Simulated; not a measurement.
# ZnS (Wurtzite-2H): what the settings do to the optical spectrum

Settings are changed, step by step, from a base run on ZnS (Wurtzite-2H). The cell comes from an older database entry, whose edges can differ from later determinations, mostly by under a per cent.

Method: DFT, PBE, plane-wave PAW, default files, scalar-relativistic, independent-particle optical response without local fields.

The database entry behind the starting cell differs from later determinations by our own check (about 0.4 % short), so it need not match the best structure at ambient conditions.

## (1) Starting point

The structure is hexagonal, space group P6_3mc (No. 186). Conventional cell: a = 3.811 Å, b = 3.811 Å, c = 6.234 Å, α = 90.00°, β = 90.00°, γ = 120.00°. Zn has 4 S at 2.31 to 2.40 Å nearest. Nearest to S lie 4 Zn at 2.31 to 2.40 Å. Farther neighbours and most contacts between anions are not listed.

## (2) Spectrum

The spectrum is a sum over vertical transitions between filled and empty bands at the fixed density, so many empty bands are needed.

input.yaml reads:

```yaml
crystal:
  lattice:
    - [3.811, 0.0, 0.0]
    - [-1.9055, 3.3004228138, 0.0]
    - [0.0, 0.0, 6.234]
  atoms:
    - { symbol: Zn, position: [0.6666666667, 0.3333333333, 0.5] }
    - { symbol: Zn, position: [0.3333333333, 0.6666666667, 0.0] }
    - { symbol: S, position: [0.6666666667, 0.3333333333, 0.885] }
    - { symbol: S, position: [0.3333333333, 0.6666666667, 0.385] }
kpoints:
  mp_grid: { grid: [7, 7, 4] }
scf:
  occupations: { method: fixed }
hamiltonian:
  xc: pbe
  pseudopotentials: { kind: paw }
output:
  optics:
    e_range: [0, 14]
    de: 0.05
    sigma: 0.1
    nscf_kmesh: { grid: [9, 9, 4] }
    bands: { spectra_wanted_up_to: 14 }
```

Launch:

```sh
$ dft run input.yaml --threads 4 --pin off --max-ram 8192MiB --backend cpu --events-out ev --progress --plain --runs-dir out
```

Numbers of over 12 decimals in the logs are rounded to 6 here.

The program printed:

```text
[...]
Crystal: 4 atoms, lattice volume = 78.411 Å³
Basis set: ecut = 420 eV, 1521 PW (Γ)
Bands: 22, of which v1, the nominal top of the filled ones, is band 18 counted from 1 (17 counted from 0)
[...]
Space group: P63mc (ITA 186), of the structure as read, at distance tolerance 4.3e-5 Å
k-points: 24 of 196 (time reversal used)
[...]
preconditioner: auto → Resta (q_TF=auto, 2.396 Å⁻¹)  ε∞=6.6  [insulator: Δε(μ)=2.242 eV  Ē_g=10.669 eV  n_scr=22 (ndim 8)  ℏωp=25.2 eV  f_vac=0.040  ε∞_Penn≈6.6]
[...]
SCF 1 converged in 9 iterations: F = -8445.419758 eV  dr2 = 6.88e-12
[...]
SCF converged after 9 iterations
Free energy (F): -8445.419758 eV
[...]
Fermi energy:    5.866352 eV
[...]
(head of the table of spectra)
# eps_inf(xx yy zz) = 6.231617 6.231617 6.276779
# eps_inf_bands = all
# eps_inf_summed_bands(xx yy zz) = 6.147428 6.147428 6.191571
# eps_inf_completed(xx yy zz) = 6.231617 6.231617 6.276779
# k_sum = mesh_cells
# eps2_relative_error = 0.0006
# eps_inf_relative_error = 0.0038
# f_sum_n_eff(xx yy zz) = 16.452551 16.452551 16.380178 of n_electrons = 36.000000
# f_sum_n_eff_momentum_only(xx yy zz) = 18.300213 18.300213 18.180428
# n_bands = 44
# n_bands_set_by = photon_energy
# valid_up_to_ev = 21.876441
# evaluated_top_ev = 38.100000
# all_electron_strengths = true
# band_completion = completed
# lanczos_steps = 8
# wanted_up_to_ev = 14.000000
# change_inside_cells = 0.0002 (estimated)
```

The job ended after 49 s (4 threads of Arm Neoverse V1, shared host; peak memory 0.83 GiB).

This step gave:

```
electronic dielectric constant ε∞, mean over x, y and z (by symmetry where fewer were run)                                                          : 6.247
absorption onset, first axis (α over 10⁴ cm⁻¹, or the direct gap if that lies higher)                                                               : 2.294 eV
main peak of Im epsilon, first axis                                                                                                                 : 6.95 eV
photocurrent from vertical transitions in a film 500 nm thick on a perfect mirror (two passes), AM1.5G, no front reflection, all carriers collected : 8.875 mA/cm²
least direct gap on the mesh                                                                                                                        : 2.247 eV
bands summed                                                                                                                                        : 44
spectra valid up to                                                                                                                                 : 21.88 eV
program's estimate of the k-sum error in Im epsilon                                                                                                 : 0.06 %
electrons in the f-sum                                                                                                                              : 16.45
```

The Im ε has structure finer than the step of the table below, so its rows give means over 0.5 eV, whole bins alone (the curve runs from 0 to 14 eV). Peaks (eV: height): E ∥ x or y 5.40: 12.2, 5.85: 12.3, 6.95: 12.8; E ∥ z 5.20: 11.8, 6.70: 12.9.

The Im ε by photon energy; means over each step:

```
photon energy (eV)  E ∥ x or y   E ∥ z
               1.5           0       0
               2.0      0.0134  0.0193
               2.5       0.578   0.696
               3.0       0.977    1.18
               3.5        1.27    1.53
               4.0        3.10    2.07
               4.5        4.70    5.73
               5.0        7.91    11.2
               5.5        11.1    11.5
               6.0        10.3    7.14
               6.5        9.21    9.58
               7.0        11.3    10.9
               7.5        7.91    6.62
               8.0        6.19    6.06
               8.5        5.88    5.58
               9.0        3.79    3.70
               9.5        3.23    3.00
              10.0        3.30    3.38
              10.5        2.90    2.98
              11.0        1.93    1.97
              11.5        1.55    1.59
              12.0        1.44    1.47
              12.5        1.14    1.09
              13.0        1.07    1.05
              13.5       0.922   0.978
```

## (3) Scissors of 0.4 eV

The gap is opened by hand; the transitions move up and the static response falls.

Changes to input.yaml since step 2:

```diff
@@ -22,2 +22,3 @@
     sigma: 0.1
+    scissors: 0.4
     nscf_kmesh: { grid: [9, 9, 4] }
```

The program printed:

```text
[...]
Crystal: 4 atoms, lattice volume = 78.411 Å³
Basis set: ecut = 420 eV, 1521 PW (Γ)
Bands: 22, of which v1, the nominal top of the filled ones, is band 18 counted from 1 (17 counted from 0)
[...]
k-points: 24 of 196 (time reversal used)
[...]
SCF 1 converged in 9 iterations: F = -8445.419758 eV  dr2 = 6.88e-12
[...]
SCF converged after 9 iterations
Free energy (F): -8445.419758 eV
[...]
Fermi energy:    5.866352 eV
[...]
(head of the table of spectra)
# eps_inf(xx yy zz) = 5.911765 5.911765 5.948748
# eps_inf_bands = all
# eps_inf_summed_bands(xx yy zz) = 5.826360 5.826360 5.862276
# eps_inf_completed(xx yy zz) = 5.911765 5.911765 5.948748
# k_sum = mesh_cells
# eps2_relative_error = 0.0006
# eps_inf_relative_error = 0.0038
# f_sum_n_eff(xx yy zz) = 16.368404 16.368404 16.292925 of n_electrons = 36.000000
# f_sum_n_eff_momentum_only(xx yy zz) = 18.190174 18.190174 18.067175
# n_bands = 43
# n_bands_set_by = photon_energy
# valid_up_to_ev = 21.587916
# evaluated_top_ev = 37.650000
# all_electron_strengths = true
# band_completion = completed
# lanczos_steps = 8
# wanted_up_to_ev = 14.000000
# change_inside_cells = 0.0001 (estimated)
```

Wall time 47 s (4 threads); peak memory 0.83 GiB.

This step gave:

| Property | Result |
| --- | --- |
| electronic dielectric constant ε∞, mean over x, y and z (by symmetry where fewer were run) | 5.924 |
| absorption onset, first axis (α over 10⁴ cm⁻¹, or the direct gap if that lies higher) | 2.679 eV |
| main peak of Im epsilon, first axis | 7.35 eV |
| photocurrent from vertical transitions in a film 500 nm thick on a perfect mirror (two passes), AM1.5G, no front reflection, all carriers collected | 4.103 mA/cm² |
| least direct gap on the mesh | 2.647 eV |
| bands summed | 43 |
| spectra valid up to | 21.59 eV |
| electrons in the f-sum | 16.37 |

The Im ε, E ∥ x or y has structure finer than the step of the table below, so its rows give means over 0.5 eV, whole bins alone (the curve runs from 0 to 14 eV). Peaks (eV: height): base run 5.40: 12.2, 5.85: 12.3, 6.95: 12.8; scissors of 0.4 eV 5.80: 12.2, 6.25: 12.3, 7.35: 12.8.

The runs together, line E ∥ x or y. Im ε, E ∥ x or y against photon energy; means over each step:

```
photon energy (eV)  base run  scissors of 0.4 eV
               1.5         0                   0
               2.0    0.0134                   0
               2.5     0.578              0.0643
               3.0     0.977               0.701
               3.5      1.27                1.03
               4.0      3.10                1.40
               4.5      4.70                3.51
               5.0      7.91                5.22
               5.5      11.1                8.93
               6.0      10.3                11.1
               6.5      9.21                9.53
               7.0      11.3                9.91
               7.5      7.91                10.8
               8.0      6.19                7.43
               8.5      5.88                6.09
               9.0      3.79                5.64
               9.5      3.23                3.51
              10.0      3.30                3.21
              10.5      2.90                3.33
              11.0      1.93                2.70
              11.5      1.55                1.80
              12.0      1.44                1.54
              12.5      1.14                1.40
              13.0      1.07                1.09
              13.5     0.922                1.08
```

ε∞ goes from 6.25 to 5.92, the least direct gap goes from 2.25 to 2.65 eV, the onset goes from 2.29 to 2.68 eV and the main peak goes from 6.95 to 7.35 eV, at about the same cost.

## (4) Scissors of 0.8 eV

Changes to input.yaml since step 3:

```diff
@@ -22,3 +22,3 @@
     sigma: 0.1
-    scissors: 0.4
+    scissors: 0.8
     nscf_kmesh: { grid: [9, 9, 4] }
```

The program printed:

```text
[...]
Crystal: 4 atoms, lattice volume = 78.411 Å³
Basis set: ecut = 420 eV, 1521 PW (Γ)
Bands: 22, of which v1, the nominal top of the filled ones, is band 18 counted from 1 (17 counted from 0)
[...]
k-points: 24 of 196 (time reversal used)
[...]
SCF 1 converged in 9 iterations: F = -8445.419758 eV  dr2 = 6.88e-12
[...]
SCF converged after 9 iterations
Free energy (F): -8445.419758 eV
[...]
Fermi energy:    5.866352 eV
[...]
(head of the table of spectra)
# eps_inf(xx yy zz) = 5.632832 5.632832 5.663460
# eps_inf_bands = all
# eps_inf_summed_bands(xx yy zz) = 5.548106 5.548106 5.577679
# eps_inf_completed(xx yy zz) = 5.632832 5.632832 5.663460
# k_sum = mesh_cells
# eps2_relative_error = 0.0006
# eps_inf_relative_error = 0.0038
# f_sum_n_eff(xx yy zz) = 16.368404 16.368404 16.292925 of n_electrons = 36.000000
# f_sum_n_eff_momentum_only(xx yy zz) = 18.190174 18.190174 18.067175
# n_bands = 43
# n_bands_set_by = photon_energy
# valid_up_to_ev = 21.987916
# evaluated_top_ev = 38.050000
# all_electron_strengths = true
# band_completion = completed
# lanczos_steps = 8
# wanted_up_to_ev = 14.000000
# change_inside_cells = 0.0001 (estimated)
```

Run time: 48 s. Hardware: 4 threads; peak memory 0.82 GiB.

Numbers from this step:

```
electronic dielectric constant ε∞, mean over x, y and z (by symmetry where fewer were run)                                                          : 5.643
absorption onset, first axis (α over 10⁴ cm⁻¹, or the direct gap if that lies higher)                                                               : 3.067 eV
main peak of Im epsilon, first axis                                                                                                                 : 7.75 eV
photocurrent from vertical transitions in a film 500 nm thick on a perfect mirror (two passes), AM1.5G, no front reflection, all carriers collected : 1.476 mA/cm²
least direct gap on the mesh                                                                                                                        : 3.047 eV
spectra valid up to                                                                                                                                 : 21.99 eV
```

The Im ε, E ∥ x or y has structure finer than the step of the table below, so its rows give means over 0.5 eV, whole bins alone (the curve runs from 0 to 14 eV). Peaks (eV: height): base run 5.40: 12.2, 5.85: 12.3, 6.95: 12.8; scissors of 0.8 eV 6.20: 12.2, 6.65: 12.3, 7.75: 12.8.

The runs together, line E ∥ x or y. The Im ε, E ∥ x or y by photon energy; means over each step:

```
photon energy (eV)  base run  scissors of 0.8 eV
               1.5         0                   0
               2.0    0.0134                   0
               2.5     0.578                   0
               3.0     0.977               0.160
               3.5      1.27               0.790
               4.0      3.10                1.08
               4.5      4.70                1.70
               5.0      7.91                3.77
               5.5      11.1                5.81
               6.0      10.3                9.96
               6.5      9.21                11.1
               7.0      11.3                8.79
               7.5      7.91                10.7
               8.0      6.19                9.96
               8.5      5.88                6.97
               9.0      3.79                6.05
               9.5      3.23                5.26
              10.0      3.30                3.35
              10.5      2.90                3.19
              11.0      1.93                3.30
              11.5      1.55                2.50
              12.0      1.44                1.69
              12.5      1.14                1.52
              13.0      1.07                1.34
              13.5     0.922                1.06
```

ε∞ goes from 6.25 to 5.64, the least direct gap goes from 2.25 to 3.05 eV, the onset goes from 2.29 to 3.07 eV and the main peak goes from 6.95 to 7.75 eV, at about the same cost.

## (5) Scissors of 1.2 eV

Changes to input.yaml since step 4:

```diff
@@ -22,3 +22,3 @@
     sigma: 0.1
-    scissors: 0.8
+    scissors: 1.2
     nscf_kmesh: { grid: [9, 9, 4] }
```

The program printed:

```text
[...]
Crystal: 4 atoms, lattice volume = 78.411 Å³
Basis set: ecut = 420 eV, 1521 PW (Γ)
Bands: 22, of which v1, the nominal top of the filled ones, is band 18 counted from 1 (17 counted from 0)
[...]
k-points: 24 of 196 (time reversal used)
[...]
SCF 1 converged in 9 iterations: F = -8445.419758 eV  dr2 = 6.88e-12
[...]
SCF converged after 9 iterations
Free energy (F): -8445.419758 eV
[...]
Fermi energy:    5.866352 eV
[...]
(head of the table of spectra)
# eps_inf(xx yy zz) = 5.386841 5.386841 5.412386
# eps_inf_bands = all
# eps_inf_summed_bands(xx yy zz) = 5.300830 5.300830 5.325494
# eps_inf_completed(xx yy zz) = 5.386841 5.386841 5.412386
# k_sum = mesh_cells
# eps2_relative_error = 0.0006
# eps_inf_relative_error = 0.0039
# f_sum_n_eff(xx yy zz) = 16.281217 16.281217 16.209642 of n_electrons = 36.000000
# f_sum_n_eff_momentum_only(xx yy zz) = 18.079766 18.079766 17.963685
# n_bands = 42
# n_bands_set_by = photon_energy
# valid_up_to_ev = 22.133870
# evaluated_top_ev = 38.150000
# all_electron_strengths = true
# band_completion = completed
# lanczos_steps = 8
# wanted_up_to_ev = 14.000000
# change_inside_cells = 0.0001 (estimated)
```

Wall time 46 s (4 threads); peak memory 0.83 GiB; 3 min of CPU time.

Numbers from this step:

| Quantity | Value |
| --- | --- |
| electronic dielectric constant ε∞, mean over x, y and z (by symmetry where fewer were run) | 5.395 |
| absorption onset, first axis (α over 10⁴ cm⁻¹, or the direct gap if that lies higher) | 3.458 eV |
| main peak of Im epsilon, first axis | 8.15 eV |
| photocurrent from vertical transitions in a film 500 nm thick on a perfect mirror (two passes), AM1.5G, no front reflection, all carriers collected | 0.4733 mA/cm² |
| least direct gap on the mesh | 3.447 eV |
| bands summed | 42 |
| spectra valid up to | 22.13 eV |
| electrons in the f-sum | 16.28 |

The Im ε, E ∥ x or y has structure finer than the step of the table below, so its rows give means over 0.5 eV, whole bins alone (the curve runs from 0 to 14 eV). Peaks (eV: height): base run 5.40: 12.2, 5.85: 12.3, 6.95: 12.8; scissors of 1.2 eV 6.60: 12.2, 7.05: 12.3, 8.15: 12.8.

The runs together, line E ∥ x or y. Table of Im ε, E ∥ x or y by photon energy; means over each step:

```
photon energy (eV)  base run  scissors of 1.2 eV
               1.5         0                   0
               2.0    0.0134                   0
               2.5     0.578                   0
               3.0     0.977              1.6e-5
               3.5      1.27               0.285
               4.0      3.10               0.861
               4.5      4.70                1.14
               5.0      7.91                2.15
               5.5      11.1                3.96
               6.0      10.3                6.49
               6.5      9.21                10.6
               7.0      11.3                11.1
               7.5      7.91                8.53
               8.0      6.19                11.3
               8.5      5.88                9.09
               9.0      3.79                6.60
               9.5      3.23                6.05
              10.0      3.30                4.75
              10.5      2.90                3.27
              11.0      1.93                3.21
              11.5      1.55                3.21
              12.0      1.44                2.29
              12.5      1.14                1.62
              13.0      1.07                1.51
              13.5     0.922                1.28
```

ε∞ goes from 6.25 to 5.40, the least direct gap goes from 2.25 to 3.45 eV, the onset goes from 2.29 to 3.46 eV and the main peak goes from 6.95 to 8.15 eV, at about the same cost.

(Part 1 of 2 ends here.)

[Logs are printed without paths, hosts, clocks, repeated set-up lines and the standing remarks that a program may print on its own settings, such as how far it seeks lower states.]

[Hosts, paths, dates, database ids (printed as entryN), source tags and the programs' standing remarks are cut or masked in the printed files.]
